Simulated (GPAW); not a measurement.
ZnCl2, treated twice.

The database entry behind the starting cell has ideal inner coordinates that were not refined, so it need not match the best structure at ambient conditions.

The cell holds 3 atoms: 1 Zn and 2 Cl. Its edges and angles: a = 3.700 Å, b = 3.700 Å, c = 13.700 Å, α = 90.0°, β = 90.0°, γ = 90.0°. It derives from ZnCl2. Vacuum lies along c.

```
Zn Cl
1.0
     3.70000    0.00000    0.00000
     0.00000    3.70000    0.00000
     0.00000    0.00000   13.70000
Zn Cl
1 2
Direct
  0.50000 0.50000 0.50000
  0.00000 0.50000 0.59735
  0.50000 0.00000 0.40265
```

The first (GPAW, one-shot HSE06 on LDA, PAW, 10×10×1 mesh, static) moved the gap on the mesh from 4.12 eV to 5.91 eV.

Question: What gap does the second give (GPAW, one-shot PBE0 on LDA, PAW, 10×10×1 mesh, static)?

6.71 eV, that is +0.80 eV from the first. A hybrid holds a fixed share of exchange, and no screening is computed.

Wall times in the study that this comes from, which may hold more runs than are used here (GPAW, ZnCl2, 3 atoms, k-mesh 10×10×1, cutoff 600 eV), all on 4 MPI ranks of Arm Neoverse V1, shared host:

| run | level | wall time |
| --- | --- | --- |
| SCF | LDA | 19 s |
| hybrid levels | HSE06 on LDA | 7.1 s |
| hybrid levels | PBE0 on LDA | 8.6 s |

Each time is that of one step. Some steps read the files of earlier runs, which need not all be listed here.

[Paths, hosts, dates, memory and timing lines, banners, echoed tables and standing remarks are left out of the program output.]

[Logs are printed without paths, hosts, clocks, repeated set-up lines and the standing remarks that a program may print on its own settings, such as how far it seeks lower states.]

[Runs of the session that timed out or met a known fault of the program may be left out.]

[Hosts, paths, dates, database ids (printed as entryN), source tags and the programs' standing remarks are cut or masked in the printed files.]
